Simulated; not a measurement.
System: SiS2 (layers cut from the bulk crystal).

The cell holds 12 atoms: 8 S and 4 Si. Cell: a = 7.535 Å, b = 5.792 Å, c = 29.600 Å, α = 90.0°, β = 90.0°, γ = 90.0°. It derives from SiS2. Vacuum lies along c.

```xyz
12
Lattice="7.5351 0.0000 0.0000 0.0000 5.7924 0.0000 0.0000 0.0000 29.6000" Properties=species:S:1:pos:R:3
S     4.7795    0.0377   13.2099
S     6.5231    2.9339   13.2099
S     0.8684    5.7258   13.4505
S     2.8992    2.8296   13.4505
Si    6.5138    4.9070   14.0291
Si    4.7889    2.0108   14.0291
Si    2.7462    3.0359   15.5709
Si    1.0213    0.1397   15.5709
S     6.6667    5.1133   16.1495
S     4.6360    2.2171   16.1495
S     1.0120    2.1128   16.3901
S     2.7556    5.0090   16.3901
```

The structure was relaxed with PBEsol-D3(BJ). The runs that relaxed it are not among those shown.

Gaps computed with an electronic-structure code without a self-energy: PBEsol 3.16 eV, PBEsol+SOC 3.16 eV and HSE06 4.35 eV.

What gap should G0W0 on PBEsol give (2×2×1 mesh, 1037 empty bands, screening to 50 eV, PAW set soft_1 files)?

About 5.24 eV: on its mesh the run moves the gap from 3.23 eV by +2.08 eV, and the mesh misses the edges by 0.07 eV. Among the scalar-relativistic levels given, HSE06 is nearest (−0.89 eV). Bands and cutoff are finite, so the gap is not at the basis limit. The miss can reach some tenths of an eV and take either sign; the mesh is an error of its own. Mesh or cutoff lie under what a gap needs, so these runs test behaviour and cost; their gaps are not to be quoted. The mesh in the plane is coarse for a sheet; gap and any exciton binding can still move on denser ones.

Measured cost of this study's runs, whether or not they are used above (SiS2, 12 atoms, cutoff 420 eV), all on 4 threads of Intel Xeon 6975P-C (Granite Rapids), shared host:

| run | level | k-mesh | empty bands | screening cutoff | frequencies | wall time |
| --- | --- | --- | --- | --- | --- | --- |
| SCF and bands | PBEsol | 2×4×1 | – | – | – | 22 s |
| G0W0 | PBEsol | 2×2×1 | 1037 | 50 eV | contour deformation | 6.2 min |
| SCF and bands | HSE06 | 2×2×1 | – | – | – | 6.4 min |
| SCF and bands | PBEsol, spin-orbit | 2×4×1 | – | – | – | 65 s |

[Paths, hosts, dates, memory and timing lines, banners, echoed tables and standing remarks are left out of the program output.]

[Logs are printed without paths, hosts, clocks, repeated set-up lines and the standing remarks that a program may print on its own settings, such as how far it seeks lower states.]

[Runs of the session that timed out or met a known fault of the program may be left out.]

[Cells called generated may have been cut or substituted from an entry of the Crystallography Open Database or the Materials Project.]

[Hosts, paths, dates, database ids (printed as entryN), source tags and the programs' standing remarks are cut or masked in the printed files.]
